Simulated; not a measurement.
# Debugging a many-body input for InP (F-43m)

Aim: the G0W0 gap of InP (F-43m). The first input has a fault.

Main program and level: unnamed code; G0W0 on PBE, plane waves, PAW; PAW set soft_1.

## Step 1: Set-up

Symmetry: F-43m, No. 216, cubic system. Conventional cell: a = 5.869 Å, b = 5.869 Å, c = 5.869 Å, α = 90.00°, β = 90.00°, γ = 90.00°. Nearest to In lie 4 P at 2.54 Å. Nearest to P lie 4 In at 2.54 Å. Farther neighbours are not listed.

Coordinates:

```cif
data_structure
_symmetry_space_group_name_H-M 'P 1'
_symmetry_Int_Tables_number 1
_cell_length_a 4.1498
_cell_length_b 4.1498
_cell_length_c 4.1498
_cell_angle_alpha 60.000
_cell_angle_beta 60.000
_cell_angle_gamma 60.000
_cell_volume 50.53
loop_
_atom_site_label
_atom_site_type_symbol
_atom_site_fract_x
_atom_site_fract_y
_atom_site_fract_z
_atom_site_occupancy
In1 In 0.00000 0.00000 0.00000 1
P2 P 0.25000 0.25000 0.25000 1
```

The cell and positions come from the Crystallography Open Database and are kept as given unless a step says otherwise.

## Step 2: First try

The input, input.yaml:

```yaml
crystal:
  lattice:
    - [0.0, 2.93435, 2.93435]
    - [2.93435, 0.0, 2.93435]
    - [2.93435, 2.93435, 0.0]
  atoms:
    - { symbol: In, position: [0.0, 0.0, 0.0] }
    - { symbol: P, position: [0.25, 0.25, 0.25] }
kpoints:
  mp_grid: { grid: [4, 4, 4] }
hamiltonian:
  xc: pbe
  pseudopotentials: { kind: paw, paw: { folder: soft_1 } }
scf:
  occupations: { method: fixed }
gw:
  n_empty_bands: 82
  ecut_chi: 10
  qp_bands: [v2, c2]
  qp_kpoints: band_edges
  screening: { model: contour_deformation }
```

Command:

```bash
$ dft run input.yaml --threads 3 --pin off --max-ram 92160MiB --backend cuda --events-out ev --progress --plain --runs-dir out --devices 1 --max-vram 13GiB
```

Numbers of over 12 decimals in the logs are rounded to 6 here.

The program printed:

```text
GPUs: using 1 of 1 available (devices: 1).
Engine: dft, x86_64-unknown-linux-gnu
Pseudopotentials: kind: paw
Pseudopotential: In, paw, valence charge 13, recommended cutoff 420 eV (normal), soft_1/In.paw
Pseudopotential: P, paw, valence charge 5, recommended cutoff 420 eV (normal), soft_1/P.paw
Functional definition: PBE
  parameter kappa = 0.804
  parameter beta = 0.066725
  exchange = pbe_x(kappa = kappa, mu = beta*pi^2/3)
  correlation = pbe_c(beta = beta)
device memory: the entry about to start is reckoned to put 0.8 GiB on a device that reports 38.5 GiB free (of which the cap on the GPU budget leaves the run 13.0 GiB)
GPU FFT provider: cuFFT
GPU libraries: cuBLAS 13.8.2, cuFFT 12.4.0, cuSOLVER 12.3.4
Crystal: 2 atoms, lattice volume = 50.532 Å³
Basis set: ecut = 420 eV, 965 PW (Γ)
Bands: 13, of which v1, the nominal top of the filled ones, is band 9 counted from 1 (8 counted from 0)
Symmetry: 24 space group operations
Space group: F-43m (ITA 216), of the structure as read, at distance tolerance 3.7e-5 Å
k-points: 8 of 64 (time reversal used)
Non-local potential: In, projectors of the file, l = 0: 2, l = 1: 2, l = 2: 2, l = 3: 1
Non-local potential: P, projectors of the file, l = 0: 2, l = 1: 2, l = 2: 1
PAW form: soft (Blöchl's): semilocal exchange-correlation on the pseudo side does not see the compensation charge
PAW one-centre angular grid: In, 590 points (default); XC on 64 Gauss nodes
PAW one-centre angular grid: P, 110 points (default); XC on 64 Gauss nodes
Initial density: superposition of atomic densities (chi_scale 0.1, normalization cell, long waves kept (reshape's long-wave potential 0.00 eV rms))
Initial wavefunctions: pseudopotential atomic-orbital guess
GPU buffer pool allocated for 27000 grid points (all kernels)
GPU transforms: local potential and band sums: pruned to the plane-wave sphere, on 27×27×27
Functional: x = pbe(κ = 0.804, μ = 0.219515), c = pbe(β = 0.066725)
SCF iter   1: F=—  HF=-6354.195331 eV  |F-HF|=—  |Δ(HF+E_count)|=         —  Δρ=3.59e-2  dr2=9.60e-1  ethr=3.10e-3  ⟨swp⟩=5.0  Hψ=565  notcnv=0  defer=11
preconditioner: auto → none  [insulator: Δε(μ)=0.973 eV  Ē_g=14.435 eV  n_scr=14 (ndim 8)  ℏωp=22.2 eV  f_vac=0.000  ε∞_Penn≈3.4]
SCF iter   2: F=—  HF=-6353.952275 eV  |F-HF|=—  |Δ(HF+E_count)|=   2.43e-1  Δρ=1.65e-2  dr2=9.73e-2  ethr=3.10e-3  ⟨swp⟩=3.1  Hψ=232  notcnv=0  defer=10
SCF iter   3: F=—  HF=-6353.943902 eV  |F-HF|=—  |Δ(HF+E_count)|=   8.37e-3  Δρ=6.57e-3  dr2=1.57e-2  ethr=5.41e-4  ⟨swp⟩=2.9  Hψ=181  notcnv=0  defer=12
SCF iter   4: F=—  HF=-6353.944594 eV  |F-HF|=—  |Δ(HF+E_count)|=   6.92e-4  Δρ=1.10e-3  dr2=4.30e-4  ethr=8.70e-5  ⟨swp⟩=3.6  Hψ=201  notcnv=0  defer=12
SCF iter   5: F=—  HF=-6353.944502 eV  |F-HF|=—  |Δ(HF+E_count)|=   9.29e-5  Δρ=2.34e-4  dr2=1.34e-5  ethr=2.39e-6  ⟨swp⟩=2.0  Hψ=196  notcnv=0  defer=12
SCF iter   6: F=—  HF=-6353.944518 eV  |F-HF|=—  |Δ(HF+E_count)|=   1.67e-5  Δρ=2.41e-5  dr2=2.07e-7  ethr=7.42e-8  ⟨swp⟩=2.1  Hψ=143  notcnv=0  defer=10
SCF iter   7: F=-6353.944518 eV  HF=-6353.944518 eV  |F-HF|=1.76e-9  |Δ(HF+E_count)|=   8.17e-8  Δρ=2.67e-6  dr2=3.45e-9  ethr=5.56e-10  ⟨swp⟩=6.1  Hψ=511  notcnv=0
SCF 1 converged in 7 iterations: F = -6353.944518 eV  dr2 = 3.45e-9
[...]
device memory: the entry about to start is reckoned to put 1.3 GiB on a device that reports 38.5 GiB free (of which the cap on the GPU budget leaves the run 13.0 GiB)
NSCF: frozen V_eff on 8 k-points
[...]
device memory: the entry about to start is reckoned to put 1.8 GiB on a device that reports 38.0 GiB free (of which the cap on the GPU budget leaves the run 13.0 GiB)
NSCF: frozen V_eff on 8 k-points
G₀W₀ screening: q 1/8
[... further progress lines ...]
device memory: the entry about to start is reckoned to put 0.3 GiB on a device that reports 39.3 GiB free (of which the cap on the GPU budget leaves the run 13.0 GiB)
NSCF: frozen V_eff on 1 k-points
SCF converged after 7 iterations
Free energy (F): -6353.944518 eV
Harris-Foulkes:  -6353.944518 eV  (|F-HF|=1.76e-9)
Internal energy: -6353.944518 eV  (E = F + TS)
E sigma→0 (E₀):  -6353.944518 eV
Fermi energy:    7.024351 eV
--- Per-component energies (eV) ---
  E_band       = -51.851010
  E_kinetic    = 288.184541
  E_local      = -1333.946846  (includes V_loc(G=0)·N_el)
  E_nonlocal   = 359.649910
  E_hartree    = 535.467426
  E_xc         = -215.485278
  E_vxc        = -150.017733  (∫ρ·V_xc dr)
  E_paw        = -4768.707758  (= ΣΔE_a)
  E_vpaw       = -286.655965  (= ΣTr[D̂ρ^β])
  E_aug_tail   = 0.000148  (compensation charges beyond the density's cutoff)
  E_ewald      = -1219.106662
  E_smearing   = -0.000000  (= −TS)
  E_closure    = 0.000000  (closes the sum)
  Σ components = -6353.944518   (vs F -6353.944518, Δ=0.00e0)
--- Band table (eV; the first three rows and the last of 8) ---
  k-point 0: bands = [... 5 lower, -4.4707, 7.0244, 7.0244, 7.0244, 7.7032, 11.0824, 11.0824, 11.0824]
  k-point 1: bands = [... 5 lower, -3.7977, 3.5794, 6.4669, 6.4669, 8.7915, 11.7822, 11.7822, 12.3239]
  k-point 2: bands = [... 5 lower, -2.7550, 1.2952, 6.0530, 6.0530, 8.4970, 11.8028, 11.8028, 14.1069]
  k-point 7: bands = [... 5 lower, -2.0233, 1.4178, 4.0771, 4.1163, 11.2988, 11.3753, 12.5556, 13.2142]
--- G₀W₀: contour deformation, 7 samples at zero and on the imaginary axis and 2 off it, 64 q-points, 82 empty bands' worth ---
  eigenvalues of the whole cell's RPA ε∞ on this k-mesh (on a slab, of 1 + 4πα/V) = 49.7327, 49.7327, 49.7327; static W/v taken at q = 0 is 0.020108
  bands read: the sum over 91 bands ends inside a degenerate multiplet in 1 slot, whose members it reads at an even weight; the widest, k=0: bands 91 to 93 (counted from 1) at 1/3 each
  gw.qp_kpoints: band_edges: 6 of 8 stored k-points solved, in 1 pass; an edge of the gap read off the rows below is read off those points alone
    valence top: of the k-points left out ik 5 came nearest to being solved in a further pass, in band 9 (counted from 1, as in the quasiparticle table): it holds the edge there only if its correction is more favourable than any solved in that band by at least 1.026 eV; those differ by 0.284 eV
    conduction bottom: of the k-points left out ik 4 came nearest to being solved in a further pass, in band 10 (counted from 1, as in the quasiparticle table): it holds the edge there only if its correction is more favourable than any solved in that band by at least 1.339 eV; those differ by 0.521 eV
  `?` marks the rows in doubt; gw_qp.tsv's column doubts and the gw_qp event give each row's grounds
    ik  band        ε_KS         Σx   Σc(E_QP)       V_xc       Z   E_QP_lin       E_QP  E_QP is
     0     8      7.0244   -16.9005     2.1505   -15.0680  0.7778     7.3390     7.3423  root
     0     9      7.0244   -16.9005     2.1505   -15.0680  0.7778     7.3390     7.3423  root
     0    10      7.7032    -9.9811    -3.3115   -14.0723  0.7865     8.5309     8.4830  root
     0    11     11.0824    -7.0394    -3.7309   -11.5529  0.7697    11.9170    11.8651  root
     1     8      6.4669   -16.4446     2.2845   -14.4281  0.7733     6.7324     6.7349  root
     1     9      6.4669   -16.4446     2.2845   -14.4281  0.7733     6.7324     6.7349  root
     1    10      8.7915    -8.8168    -3.3978   -12.9997  0.7819     9.6263     9.5767  root
     1    11     11.7822    -7.0653    -3.9341   -11.7924  0.7648    12.6284    12.5753  root
     2     8      6.0530   -16.2776     2.4500   -14.0610  0.7691     6.2845     6.2865  root
     2     9      6.0530   -16.2776     2.4500   -14.0610  0.7691     6.2845     6.2865  root
     2    10      8.4970    -8.7752    -3.3543   -12.8728  0.7837     9.2822     9.2403  root
     2    11     11.8028    -6.6802    -3.9829   -11.3294  0.7599    12.5224    12.4689  root
     3     8      5.6150   -15.8674     2.4978   -13.5396  0.7636     5.7840     5.7851  root
     3     9      5.6150   -15.8674     2.4978   -13.5396  0.7636     5.7840     5.7851  root
[...]
6    10      8.7683    -6.4347    -3.3846   -10.0832  0.7847     9.0354     9.0321  root
     6    11      9.2746    -7.7438    -3.4695   -11.8226  0.7801     9.9148     9.8839  root
     7     8      4.0771   -15.3071     2.9485   -12.3513  0.7358     4.0697     4.0697  root
     7     9      4.1163   -14.6256     2.8391   -11.8208  0.7374     4.1505     4.1506  root
     7    10     11.2988    -6.9539    -3.7898   -11.2150  0.7691    11.7841    11.7700  root
     7    11     11.3753    -9.0184    -3.8285   -14.1990  0.7556    12.5888    12.7275  root ?
```

Elapsed: 10 s, on 1 × NVIDIA H100 80GB HBM3 (shared by 6 runs) with 3 threads of AMD EPYC 7R13 (Zen 3), shared host; peak memory 1 GiB.

**Diagnosis.**

The run ended normally, though the input holds a fault or crude settings.

The fault: screening cutoff of 10 eV. Nearly all local fields and short-range correlation are left out.

It printed a gap of 1.14 eV, which is an artefact of the settings.

## Step 3: A better input

Now the one-shot GW correction: screening in the RPA, then the self-energy of the levels asked for. This step takes PAW set soft_1 files.

input.yaml, as its differences from that of step 2:

```diff
@@ -16,4 +16,4 @@
 gw:
-  n_empty_bands: 82
-  ecut_chi: 10
+  n_empty_bands: 150
+  ecut_chi: 120
   qp_bands: [v2, c2]
```

The program printed:

```text
GPUs: using 1 of 1 available (devices: 1).
[...]
GPU FFT provider: cuFFT
GPU libraries: cuBLAS 13.8.2, cuFFT 12.4.0, cuSOLVER 12.3.4
Crystal: 2 atoms, lattice volume = 50.532 Å³
Basis set: ecut = 420 eV, 965 PW (Γ)
Bands: 13, of which v1, the nominal top of the filled ones, is band 9 counted from 1 (8 counted from 0)
Symmetry: 24 space group operations
[...]
k-points: 8 of 64 (time reversal used)
[...]
GPU buffer pool allocated for 27000 grid points (all kernels)
[...]
SCF iter   1: F=—  HF=-6354.195331 eV  |F-HF|=—  |Δ(HF+E_count)|=         —  Δρ=3.59e-2  dr2=9.60e-1  ethr=3.10e-3  ⟨swp⟩=5.0  Hψ=565  notcnv=0  defer=11
[...]
SCF iter   7: F=-6353.944518 eV  HF=-6353.944518 eV  |F-HF|=1.76e-9  |Δ(HF+E_count)|=   8.17e-8  Δρ=2.67e-6  dr2=3.45e-9  ethr=5.56e-10  ⟨swp⟩=6.1  Hψ=511  notcnv=0
SCF 1 converged in 7 iterations: F = -6353.944518 eV  dr2 = 3.45e-9
[...]
0     8      7.0244   -16.9005     1.4222   -15.0680  0.7331     6.6051     6.6141  root
     0     9      7.0244   -16.9005     1.4222   -15.0680  0.7331     6.6051     6.6141  root
     0    10      7.7032    -9.9811    -4.0022   -14.0723  0.7533     7.7926     7.7923  root
     0    11     11.0824    -7.0394    -4.4189   -11.5529  0.7453    11.1774    11.1770  root
     1     8      6.4669   -16.4446     1.5758   -14.4281  0.7310     6.0150     6.0262  root
     1     9      6.4669   -16.4446     1.5758   -14.4281  0.7310     6.0150     6.0262  root
     1    10      8.7915    -8.8168    -4.1024   -12.9997  0.7523     8.8723     8.8721  root
     1    11     11.7822    -7.0653    -4.6248   -11.7924  0.7407    11.8849    11.8845  root
[...]
7     8      4.0771   -15.3071     2.4184   -12.3513  0.6999     3.5199     3.5395  root
     7     9      4.1163   -14.6256     2.2815   -11.8208  0.7029     3.5715     3.5929  root
     7    10     11.2988    -6.9539    -4.3167   -11.2150  0.7400    11.2432    11.2430  root
     7    11     11.3753    -9.0184    -4.9426   -14.1990  0.7165    11.6160    11.6133  root
[key lines of the parts left out:]
SCF converged after 7 iterations
Free energy (F): -6353.944518 eV
Fermi energy:    7.024351 eV
```

It took 11 s on 1 × NVIDIA H100 80GB HBM3 (shared by 6 runs) with 3 threads; peak memory 1.1 GiB; 9.8 s of CPU time.

Numbers from this step:

```yaml
bands_summed: 159
rpa_eps_infinity_on_this_mesh_eigenvalues: 47.15, 47.15, 47.15
plane_waves_in_the_screening_matrix: 169
q_points_in_the_mesh: 64
g0w0_gap_on_the_mesh: 1.178 eV
k_of_the_valence_top: 0, 0, 0
k_of_the_conduction_bottom: 0, 0, 0
starting_gap_on_the_mesh: 0.6788 eV
z_at_the_valence_top: 0.7331
z_at_the_conduction_bottom: 0.7533
least_direct_g0w0_gap_on_the_computed_points: 1.178 eV
```

The gap on the mesh goes from 0.68 eV to 1.18 eV, a correction of +0.50 eV. Between the two edge states, bare exchange in place of the xc potential would open the gap by 5.92 eV, and correlation takes back 5.42 eV.

## Step 4: What came out

```yaml
first_try: converged after 10 s
better_run: G0W0 gap on the mesh 1.18 eV (4×4×4 mesh, 150 empty bands, screening to 120 eV, PAW set soft_1 files)
```

**Reading.** The second run differs in: empty bands and screening cutoff (eV). Bands and cutoff are finite, so the gap is not at the basis limit. The miss can reach some tenths of an eV and take either sign; the mesh is an error of its own. The 4×4×4 mesh is coarse for this cell (its supercell is 17 Å along the shortest edge). The RPA ε∞ on it, from the PBE start, is 47.15; such meshes misread the long-range screening, most where the gap is narrow. The RPA ε∞ on this mesh reaches over 25; with a narrow direct gap a coarse mesh can overstate it, and the correction is then too small. The many-body steps are scalar-relativistic: spin-orbit coupling is not in them.

[Paths, hosts, dates, memory and timing lines, banners, echoed tables and standing remarks are left out of the program output.]

[Logs are printed without paths, hosts, clocks, repeated set-up lines and the standing remarks that a program may print on its own settings, such as how far it seeks lower states.]

[Runs of the session that timed out or met a known fault of the program may be left out.]

[Cells called generated may have been cut or substituted from an entry of the Crystallography Open Database or the Materials Project.]

[Hosts, paths, dates, database ids (printed as entryN), source tags and the programs' standing remarks are cut or masked in the printed files.]
